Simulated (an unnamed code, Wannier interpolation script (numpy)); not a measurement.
## Strain and the Hall conductivities of CdTe

Aim: follow the Hall conductivities of CdTe as the cell is strained.

Method: LDA, plane waves, spinors with spin–orbit coupling; Wannier interpolation on the unnamed code's states.

The database entry behind the starting cell differs from later determinations by our own check (an axis about 1.1 % short against later determinations), so it need not match the best structure at ambient conditions.

## (1) Set-up

It takes space group F-43m (No. 216, cubic). The conventional cell has a = 6.410 Å, b = 6.410 Å, c = 6.410 Å, α = 90.00°, β = 90.00°, γ = 90.00°. Cd has 4 Te at 2.78 Å nearest. Nearest to Te lie 4 Cd at 2.78 Å. Farther neighbours and most contacts between anions are not listed.

As a file:

```cif
data_structure
_symmetry_space_group_name_H-M 'P 1'
_symmetry_Int_Tables_number 1
_cell_length_a 4.5326
_cell_length_b 4.5326
_cell_length_c 4.5326
_cell_angle_alpha 60.000
_cell_angle_beta 60.000
_cell_angle_gamma 60.000
_cell_volume 65.84
loop_
_atom_site_label
_atom_site_type_symbol
_atom_site_fract_x
_atom_site_fract_y
_atom_site_fract_z
_atom_site_occupancy
Cd1 Cd 0.00000 0.00000 0.00000 1
Te2 Te 0.25000 0.25000 0.25000 1
```

The cell is taken from the Crystallography Open Database. 

## (2) SCF on spinors, the unnamed code

A spin Hall current needs spin–orbit coupling here, so the states are spinors from the start. The run fixes the density and the energy scale for the windows of the Wannier step. A path through the zone is solved too, as a test for the model.

File input.yaml:

```yaml
crystal:
  lattice:
    - [0.0, 3.205, 3.205]
    - [3.205, 0.0, 3.205]
    - [3.205, 3.205, 0.0]
  atoms:
    - { symbol: Cd, position: [0.0, 0.0, 0.0] }
    - { symbol: Te, position: [0.25, 0.25, 0.25] }
kpoints:
  mp_grid: { grid: [6, 6, 6] }
  band_path:
    path:
      - [0.0, 0.0, 0.0]
      - [-0.5, -0.5, 0.0]
      - [-0.375, -0.375, 0.25]
      - [-0.375, 0.0, 0.375]
      - [0.0, 0.0, 0.0]
      - [0.0, 0.0, 0.5]
    npoints: 15
scf:
  occupations: { method: fermi_dirac, width: 0.05 }
  n_extra_bands: 4
  max_iter: 120
hamiltonian:
  xc: lda
magnetization:
  noncollinear: true
  spin_orbit: true
output:
  write_bands: true
  eigenvalues: true
checkpoint:
  write: ck
```

Command:

```bash
dft run input.yaml --threads 4 --pin off --max-ram 9216MiB --backend cpu --events-out ev --progress --plain --runs-dir out
```

Numbers of over 12 decimals in the logs are rounded to 6 here.

The program printed:

```text
scf.n_extra_bands = 4 over 36 filled bands (N_el = 36.0): the run solves 40 bands
Engine: dft, x86_64-unknown-linux-gnu
Pseudopotentials: kind: paw_fr
Pseudopotential: Cd, paw_fr, valence charge 20, recommended cutoff 420 eV (normal), Cd.paw#standard-fr
Pseudopotential: Te, paw_fr, valence charge 16, recommended cutoff 420 eV (normal), Te.paw#standard-fr
Functional definition: SPW92
[...]
--- Band table (eV; the first three rows and the last of 16) ---
  k-point 0: bands = [... 32 lower, 7.9090, 7.9090, 7.9090, 7.9090, 8.2384, 8.2384, 11.8791, 11.8791]
  k-point 1: bands = [... 32 lower, 7.1016, 7.1016, 7.6414, 7.6604, 9.3853, 9.3853, 12.2179, 12.2179]
  k-point 2: bands = [... 32 lower, 6.6737, 6.6737, 7.2207, 7.2377, 9.4122, 9.4122, 12.6735, 12.6735]
  k-point 15: bands = [... 32 lower, 4.9576, 5.3076, 5.4118, 5.4454, 11.0889, 11.2703, 11.2755, 11.4038]
[key lines of the parts left out:]
SCF converged after 6 iterations
Magnetization: |M| = 0.0000 μB,  M = (+0.0000, +0.0000, +0.0000) μB
Free energy (F): -14951.010185 eV
Fermi energy:    8.092325 eV
```

Wall time 8.2 s (4 threads of AMD EPYC 7R13 (Zen 3), shared host); peak memory 0.63 GiB.

Read from the output:

```
Fermi energy                      : 8.092 eV
gap, the smaller of mesh and path : 0.329 eV
```

The run, held to time reversal, converged; its Fermi energy lies at 8.09 eV on this program's zero.

## (3) The Wannier set

Hall sums need up to millions of k-points, far too many to solve directly. Wannier functions carry the Hamiltonian from a coarse mesh to any point. States in the frozen window are kept exactly on the mesh, and the wide outer window gives the s and p orbitals states to project on.

Trial orbitals: Cd 5s, Cd 4d, Te 5s and Te 5p (20 spinor functions). The windows are counted from 8.07 eV, midway between the highest filled and the lowest empty state of the run before: outer to 10.0 eV above it, frozen to -0.2 eV.

input.yaml, the sections that differ from step 2:

```yaml
kpoints:
  mp_grid: { grid: [6, 6, 6] }
checkpoint:
  read: ck
output:
  wannier:
    kmesh: [4, 4, 4]
    projections:
      - { species: Cd, l: s, shell: 5 }
      - { species: Cd, l: d, shell: 4 }
      - { species: Te, l: s, shell: 5 }
      - { species: Te, l: p, shell: 5 }
    seedname: w
    disentanglement: { window: [-3.98, 18.07], frozen_window: [-3.98, 7.89] }
# crystal, scf, hamiltonian, magnetization: as in step 2
```

The program printed:

```text
[...]
Crystal: 2 atoms, lattice volume = 65.844 Å³
Basis set: ecut = 420 eV, 1243 PW (Γ)
Bands: 40, of which v1, the nominal top of the filled ones, is band 36 counted from 1 (35 counted from 0)
Symmetry: 24 space group operations + 24 with time reversal
[...]
k-points: 16 of 216 (time reversal used)
Projection manifold: j_resolved (fully-relativistic pseudo-atomic orbitals)
[...]
--- Band table (eV; the first three rows and the last of 16) ---
  k-point 0: bands = [... 32 lower, 7.9090, 7.9090, 7.9090, 7.9090, 8.2385, 8.2385, 11.8790, 11.8790]
  k-point 1: bands = [... 32 lower, 7.1017, 7.1017, 7.6414, 7.6604, 9.3853, 9.3853, 12.2179, 12.2179]
  k-point 2: bands = [... 32 lower, 6.6738, 6.6738, 7.2207, 7.2378, 9.4122, 9.4122, 12.6735, 12.6735]
  k-point 15: bands = [... 32 lower, 4.9576, 5.3076, 5.4118, 5.4454, 11.0889, 11.2703, 11.2755, 11.4039]
[key lines of the parts left out:]
SCF converged after 3 iterations
Magnetization: |M| = 0.0000 μB,  M = (+0.0000, +0.0000, +0.0000) μB
Free energy (F): -14951.010185 eV
Fermi energy:    8.092350 eV
```

Elapsed: 7.4 s, on 4 threads; peak memory 0.62 GiB; 24 s of CPU time.

The run wrote the overlaps, projections and energies for the next step.

## (4) Berry-phase sums

The spin Berry curvature peaks sharply where spin–orbit coupling splits states near the Fermi energy, so the sum is repeated on finer meshes, and a temperature smooths the occupation step.

A script picks the subspace from the projections, lowers the spread by a short descent, and takes spin and orbital operators from the orthonormalised projections. Pairs of states closer than 0.02 eV are damped in the spin and orbital sums (the key broadening serves the optics alone). Meshes are rounded to multiples of the Wannier mesh, and the results are averaged over the point group, which imposes its zeros and equalities. The tops of the windows are set anew from the energies on the Wannier mesh. 

File berry.in:

```
seed = w
model = projections
fermi_energy = 8.07373
temperature = 100
threads = 4
meshes = 28 28 28  56 56 56  84 84 84
reduce_mesh = true
outer_window = -3.98 17.56
frozen_window = -3.98 8.14
subspace_iterations = 15
spread_steps = 150
start = atomic
broadening = 0.1
plane = -0.5 -0.5 -0.0  1 0 0  0 1 0
plane_points = 61
bands_file = bands.tsv
path = 0 0 0  -0.5 -0.5 0  -0.375 -0.375 0.25  -0.375 -0 0.375  0 0 0  0 0 0.5
check_window = 0.46
```

Command:

```bash
python berry.py berry.in
```

The program printed:

```text
Wannier interpolation of Berry-phase quantities

 bands 56, functions 20, k-points 64 (4 4 4), neighbours 8
 states in the outer window: 28 to 34; frozen: 18 to 18
 subspace: Omega_I = 22.9241 A^2 after 15 iterations; least singular value of the projections 4.95e-01; spread descent 13 steps; share on the trial orbitals 0.9906
 total spread 29.5507 A^2
   n      centre (A)                     spread (A^2)
   1    0.0000    0.0000    0.0000     2.5640
   2    0.0000    0.0000    0.0000     2.5640
   3    0.0000    0.0000    0.0000     0.5785
   4    0.0000    0.0000    0.0000     0.5785
   5    0.0000    0.0000    0.0000     0.5991
   6    0.0000    0.0000    0.0000     0.5991
[...]
sums are averaged over 48 operations of the point group (24 with time reversal)

 bands on the path within 0.46 eV of the Fermi level: miss against the run's own, r.m.s. 102.9 meV, largest 329 meV (82 levels)
 model ready after 1 s

 anomalous Hall conductivity at the Fermi level (S/cm)
   mesh            T = 0: yz          zx          xy    |  T: yz          zx          xy       seconds   points summed
   28   28   28          0.0         0.0         0.0  |         0.0         0.0         0.0       5.6     21952
   56   56   56          0.0         0.0         0.0  |         0.0         0.0         0.0       1.9      6656
   84   84   84          0.0         0.0         0.0  |         0.0         0.0         0.0       4.9     18304
 mesh 28 28 28: spin Hall z:xy x:yz y:zx     -13.8     -13.8     -13.8; orbital     -76.0     -76.0     -76.0; Nernst   0.000   0.000   0.000
 mesh 56 56 56: spin Hall z:xy x:yz y:zx     -13.8     -13.8     -13.8; orbital     -76.0     -76.0     -76.0; Nernst   0.000   0.000   0.000
 mesh 84 84 84: spin Hall z:xy x:yz y:zx     -13.8     -13.8     -13.8; orbital     -76.0     -76.0     -76.0; Nernst   0.000   0.000   0.000
 largest part removed by the averaging on the shifted mesh 28 28 28 (noise of model and mesh): ahc 0, shc 0, ohc 0

 at the Fermi level, T = 100 K: states below 18.000, density of states 0.000 /eV a cell
[...]
plasma energies xx yy zz (eV):    0.000    0.000    0.000
[...]
spin Hall conductivity ((hbar/e) S/cm); rows current, columns field
   x         0.0        0.0        0.0
             0.0        0.0      -13.8
             0.0       13.8        0.0
   y         0.0        0.0       13.8
             0.0        0.0        0.0
           -13.8        0.0        0.0
   z         0.0      -13.8        0.0
            13.8        0.0        0.0
             0.0        0.0        0.0
 orbital (atom-centred) Hall conductivity ((hbar/e) S/cm); rows current, columns field
   x         0.0        0.0        0.0
             0.0        0.0      -76.0
             0.0       76.0        0.0
   y         0.0        0.0       76.0
             0.0        0.0        0.0
           -76.0        0.0        0.0
   z         0.0      -76.0        0.0
            76.0        0.0        0.0
             0.0        0.0        0.0
[...]
curvature map on 61 x 61 points: largest |Omega| x y z (A^2)        3.6        3.6        0.0

 done after 15 s
```

The job ended after 16 s (4 threads; peak memory 0.18 GiB).

The model misses the run's bands near the Fermi energy by more than 50 meV r.m.s. or 400 meV, so its sums are not taken as properties.

Numbers from this step:

- least singular value of the projections: 0.4946
- miss along the path near the Fermi energy, r.m.s.: 0.1029 eV
- miss along the path near the Fermi energy, largest: 0.3294 eV

## (5) The state with spin–orbit coupling, the unnamed code

The cell is changed (axial strain -0.040, counted from the unstrained cell), and the chain is run anew.

The cell differs from the one that the last finished run ended in (a 4.533 → 4.491 Å, b 4.533 → 4.626 Å, c 4.533 → 4.491 Å, α 60.0 → 59.0°, β 60.0 → 62.0°, γ 60.0 → 59.0°).

input.yaml, the sections that differ from step 3:

```yaml
crystal:
  lattice:
    - [0.0, 3.0768, 3.27108943]
    - [3.27108943, 0.0, 3.27108943]
    - [3.27108943, 3.0768, 0.0]
  atoms:
    - { symbol: Cd, position: [0.0, 0.0, 0.0] }
    - { symbol: Te, position: [0.25, 0.25, 0.25] }
kpoints:
  mp_grid: { grid: [6, 6, 6] }
  band_path:
    path:
      - [0.0, 0.0, 0.0]
      - [0.5, 0.5, 0.0]
      - [0.25, 0.5, -0.25]
      - [0.0, 0.5, 0.0]
      - [0.0, 0.0, 0.0]
      - [-0.5, 0.0, -0.5]
    npoints: 15
output:
  write_bands: true
  eigenvalues: true
checkpoint:
  write: ck
# scf, hamiltonian, magnetization: as in step 3
```

Command:

```bash
dft run input.yaml --threads 4 --pin off --max-ram 9216MiB --backend cpu --events-out ev --progress --plain --runs-dir out
```

The program printed:

```text
[...]
Crystal: 2 atoms, lattice volume = 65.844 Å³
Basis set: ecut = 420 eV, 1299 PW (Γ)
Bands: 40, of which v1, the nominal top of the filled ones, is band 36 counted from 1 (35 counted from 0)
Symmetry: 8 space group operations + 8 with time reversal
[...]
k-points: 30 of 216 (time reversal used)
Projection manifold: j_resolved (fully-relativistic pseudo-atomic orbitals)
[...]
--- Band table (eV; the first three rows and the last of 30) ---
  k-point 0: bands = [... 32 lower, 7.8403, 7.8403, 7.9721, 7.9721, 8.2236, 8.2236, 11.8990, 11.8990]
  k-point 1: bands = [... 32 lower, 7.0743, 7.0958, 7.6497, 7.6703, 9.3722, 9.3856, 12.0954, 12.1988]
  k-point 2: bands = [... 32 lower, 6.6407, 6.6493, 7.2470, 7.2649, 9.3896, 9.3898, 12.5988, 12.5996]
  k-point 29: bands = [... 32 lower, 5.2710, 5.2710, 5.6037, 5.6037, 9.8553, 9.8553, 9.8553, 9.8553]
[key lines of the parts left out:]
SCF converged after 7 iterations
Magnetization: |M| = 0.0000 μB,  M = (+0.0000, +0.0000, +0.0000) μB
Free energy (F): -14951.001540 eV
Fermi energy:    8.100310 eV
```

Elapsed: 9.1 s, on 4 threads; peak memory 0.69 GiB; 34 s of CPU time.

Numbers from this step:

| Item | Value |
| --- | --- |
| Fermi energy | 8.100 eV |
| gap, the smaller of mesh and path | 0.251 eV |

The run, held to time reversal, converged; its Fermi energy lies at 8.10 eV on this program's zero.

## (6) Overlaps and projections

The Wannier step is made anew for this run.

Trial orbitals: Cd 5s, Cd 4d, Te 5s and Te 5p (20 spinor functions). The windows are counted from the Fermi energy of the run before: outer to 10.0 eV above it, frozen to -0.2 eV.

input.yaml, the sections that differ from step 5:

```yaml
kpoints:
  mp_grid: { grid: [6, 6, 6] }
checkpoint:
  read: ck
output:
  wannier:
    kmesh: [4, 4, 4]
    projections:
      - { species: Cd, l: s, shell: 5 }
      - { species: Cd, l: d, shell: 4 }
      - { species: Te, l: s, shell: 5 }
      - { species: Te, l: p, shell: 5 }
    seedname: w
    disentanglement: { window: [-3.97, 18.1], frozen_window: [-3.97, 7.87] }
# crystal, scf, hamiltonian, magnetization: as in step 5
```

The program printed:

```text
[...]
Crystal: 2 atoms, lattice volume = 65.844 Å³
Basis set: ecut = 420 eV, 1299 PW (Γ)
Bands: 40, of which v1, the nominal top of the filled ones, is band 36 counted from 1 (35 counted from 0)
Symmetry: 8 space group operations + 8 with time reversal
[...]
k-points: 30 of 216 (time reversal used)
Projection manifold: j_resolved (fully-relativistic pseudo-atomic orbitals)
[...]
--- Band table (eV; the first three rows and the last of 30) ---
  k-point 0: bands = [... 32 lower, 7.8402, 7.8402, 7.9721, 7.9721, 8.2236, 8.2236, 11.8990, 11.8990]
  k-point 1: bands = [... 32 lower, 7.0742, 7.0957, 7.6496, 7.6702, 9.3721, 9.3855, 12.0954, 12.1987]
  k-point 2: bands = [... 32 lower, 6.6406, 6.6492, 7.2470, 7.2649, 9.3896, 9.3898, 12.5988, 12.5996]
  k-point 29: bands = [... 32 lower, 5.2709, 5.2709, 5.6037, 5.6037, 9.8553, 9.8553, 9.8553, 9.8553]
[key lines of the parts left out:]
SCF converged after 3 iterations
Magnetization: |M| = 0.0000 μB,  M = (+0.0000, +0.0000, +0.0000) μB
Free energy (F): -14951.001540 eV
Fermi energy:    8.100267 eV
```

Wall time 11 s (4 threads); peak memory 0.67 GiB; 37 s of CPU time.

The run wrote the overlaps, projections and energies for the next step.

## (7) Sums over the zone

The script again builds its own model from the overlaps and sums it.

File berry.in:

```
seed = w
model = projections
fermi_energy = 8.09789
temperature = 100
threads = 4
meshes = 28 28 28  56 56 56  84 84 84
reduce_mesh = true
outer_window = -3.97 17.47
frozen_window = -3.97 8.12
subspace_iterations = 15
spread_steps = 150
start = atomic
broadening = 0.05
plane = -0.0 -0.5 -0.5  0 1 0  0 0 1
plane_points = 61
bands_file = bands.tsv
path = 0 0 0  0.5 0.5 -0  0.25 0.5 -0.25  0 0.5 0  0 0 0  -0.5 0 -0.5
check_window = 0.43
```

Command:

```bash
python berry.py berry.in
```

The program printed:

```text
Wannier interpolation of Berry-phase quantities

 bands 54, functions 20, k-points 64 (4 4 4), neighbours 12
 states in the outer window: 27 to 34; frozen: 18 to 18
 subspace: Omega_I = 22.9394 A^2 after 15 iterations; least singular value of the projections 4.92e-01; spread descent 13 steps; share on the trial orbitals 0.9906
 total spread 29.5378 A^2
   n      centre (A)                     spread (A^2)
   1    0.0000    0.0000    0.0000     2.5662
   2    0.0000    0.0000    0.0000     2.5662
   3    0.0000    0.0000    0.0000     0.5781
   4    0.0000    0.0000    0.0000     0.5781
   5    0.0000    0.0000    0.0000     0.6003
   6    0.0000    0.0000    0.0000     0.6003
[...]
sums are averaged over 16 operations of the point group (8 with time reversal)

 bands on the path within 0.43 eV of the Fermi level: miss against the run's own, r.m.s. 89.5 meV, largest 267 meV (69 levels)
 model ready after 2 s

 anomalous Hall conductivity at the Fermi level (S/cm)
   mesh            T = 0: yz          zx          xy    |  T: yz          zx          xy       seconds   points summed
   28   28   28          0.0         0.0         0.0  |         0.0         0.0         0.0       4.9     21952
   56   56   56          0.0         0.0         0.0  |         0.0         0.0         0.0       3.6     15616
   84   84   84          0.0         0.0         0.0  |         0.0         0.0         0.0      10.7     46464
 mesh 28 28 28: spin Hall z:xy x:yz y:zx     -13.7     -13.4     -14.5; orbital    -123.4     -38.6     -65.0; Nernst   0.000   0.000   0.000
 mesh 56 56 56: spin Hall z:xy x:yz y:zx     -13.8     -13.4     -14.5; orbital    -123.5     -38.6     -65.0; Nernst   0.000   0.000   0.000
 mesh 84 84 84: spin Hall z:xy x:yz y:zx     -13.8     -13.4     -14.5; orbital    -123.5     -38.6     -65.0; Nernst   0.000   0.000   0.000
 largest part removed by the averaging on the shifted mesh 28 28 28 (noise of model and mesh): ahc 0, shc 0, ohc 0

 at the Fermi level, T = 100 K: states below 18.000, density of states 0.000 /eV a cell
[...]
plasma energies xx yy zz (eV):    0.000    0.000    0.000
[...]
spin Hall conductivity ((hbar/e) S/cm); rows current, columns field
   x         0.0        0.0        0.0
             0.0        0.0      -13.4
             0.0       13.8        0.0
   y         0.0        0.0       14.5
             0.0        0.0        0.0
           -14.5        0.0        0.0
   z         0.0      -13.8        0.0
            13.4        0.0        0.0
             0.0        0.0        0.0
 orbital (atom-centred) Hall conductivity ((hbar/e) S/cm); rows current, columns field
   x         0.0        0.0        0.0
             0.0        0.0      -38.6
             0.0      123.5        0.0
   y         0.0        0.0       65.0
             0.0        0.0        0.0
           -65.0        0.0        0.0
   z         0.0     -123.5        0.0
            38.6        0.0        0.0
             0.0        0.0        0.0
[...]
curvature map on 61 x 61 points: largest |Omega| x y z (A^2)        7.2        2.4        5.2

 done after 22 s
```

It took 23 s on 4 threads; peak memory 0.22 GiB.

The model misses the run's bands near the Fermi energy by more than 50 meV r.m.s. or 400 meV, so its sums are not taken as properties.

This step gave:

| Item | Value |
| --- | --- |
| least singular value of the projections | 0.4922 |
| miss along the path near the Fermi energy, r.m.s. | 0.08950 eV |
| miss along the path near the Fermi energy, largest | 0.2668 eV |

## (8) The state with spin–orbit coupling, the unnamed code

The cell is changed (volume strain -0.030, counted from the unstrained cell), and the chain is run anew.

The cell differs from the one that the last finished run ended in (b 4.626 → 4.487 Å, α 59.0 → 60.0°, β 62.0 → 60.0°, γ 59.0 → 60.0°; other edges change by under 0.2 %).

input.yaml, the sections that differ from step 6:

```yaml
crystal:
  lattice:
    - [0.0, 3.17262405, 3.17262405]
    - [3.17262405, 0.0, 3.17262405]
    - [3.17262405, 3.17262405, 0.0]
  atoms:
    - { symbol: Cd, position: [0.0, 0.0, 0.0] }
    - { symbol: Te, position: [0.25, 0.25, 0.25] }
kpoints:
  mp_grid: { grid: [6, 6, 6] }
  band_path:
    path:
      - [0.0, 0.0, 0.0]
      - [-0.5, -0.5, 0.0]
      - [-0.375, -0.375, 0.25]
      - [-0.375, 0.0, 0.375]
      - [0.0, 0.0, 0.0]
      - [0.0, 0.0, 0.5]
    npoints: 15
output:
  write_bands: true
  eigenvalues: true
checkpoint:
  write: ck
# scf, hamiltonian, magnetization: as in step 6
```

Command:

```bash
dft run input.yaml --threads 4 --pin off --max-ram 9216MiB --backend cpu --events-out ev --progress --plain --runs-dir out
```

The program printed:

```text
[...]
Crystal: 2 atoms, lattice volume = 63.868 Å³
Basis set: ecut = 420 eV, 1243 PW (Γ)
Bands: 40, of which v1, the nominal top of the filled ones, is band 36 counted from 1 (35 counted from 0)
Symmetry: 24 space group operations + 24 with time reversal
[...]
k-points: 16 of 216 (time reversal used)
Projection manifold: j_resolved (fully-relativistic pseudo-atomic orbitals)
[...]
--- Band table (eV; the first three rows and the last of 16) ---
  k-point 0: bands = [... 32 lower, 8.3682, 8.3682, 8.3682, 8.3682, 8.7887, 8.7887, 12.3091, 12.3091]
  k-point 1: bands = [... 32 lower, 7.5423, 7.5423, 8.0834, 8.1037, 9.9103, 9.9103, 12.6895, 12.6895]
  k-point 2: bands = [... 32 lower, 7.0897, 7.0897, 7.6391, 7.6573, 9.9039, 9.9039, 13.1246, 13.1246]
  k-point 15: bands = [... 32 lower, 5.2914, 5.6353, 5.7343, 5.7739, 11.5635, 11.6993, 11.7373, 11.9016]
[key lines of the parts left out:]
SCF converged after 7 iterations
Magnetization: |M| = 0.0000 μB,  M = (+0.0000, +0.0000, +0.0000) μB
Free energy (F): -14951.001074 eV
Fermi energy:    8.596445 eV
```

Run time: 7.4 s. Hardware: 4 threads; peak memory 0.63 GiB; 27 s of CPU time.

Numbers from this step:

```
Fermi energy                      : 8.596 eV
gap, the smaller of mesh and path : 0.42 eV
```

The run, held to time reversal, converged; its Fermi energy lies at 8.60 eV on this program's zero.

[end of part 1 of 2]

[Logs and program files are shortened in this print: banners, set-up blocks, solver, clock and traceback lines can be left out without a mark of their own.]

[Logs are printed without paths, hosts, clocks, repeated set-up lines and the standing remarks that a program may print on its own settings, such as how far it seeks lower states.]

[Hosts, paths, dates, database ids (printed as entryN), source tags and the programs' standing remarks are cut or masked in the printed files.]

[Where a cell is said to come from a database of computed structures, the database is the Materials Project.]

[Lattice constants of own cells that a recipe calls measured were typed without a cited source.]
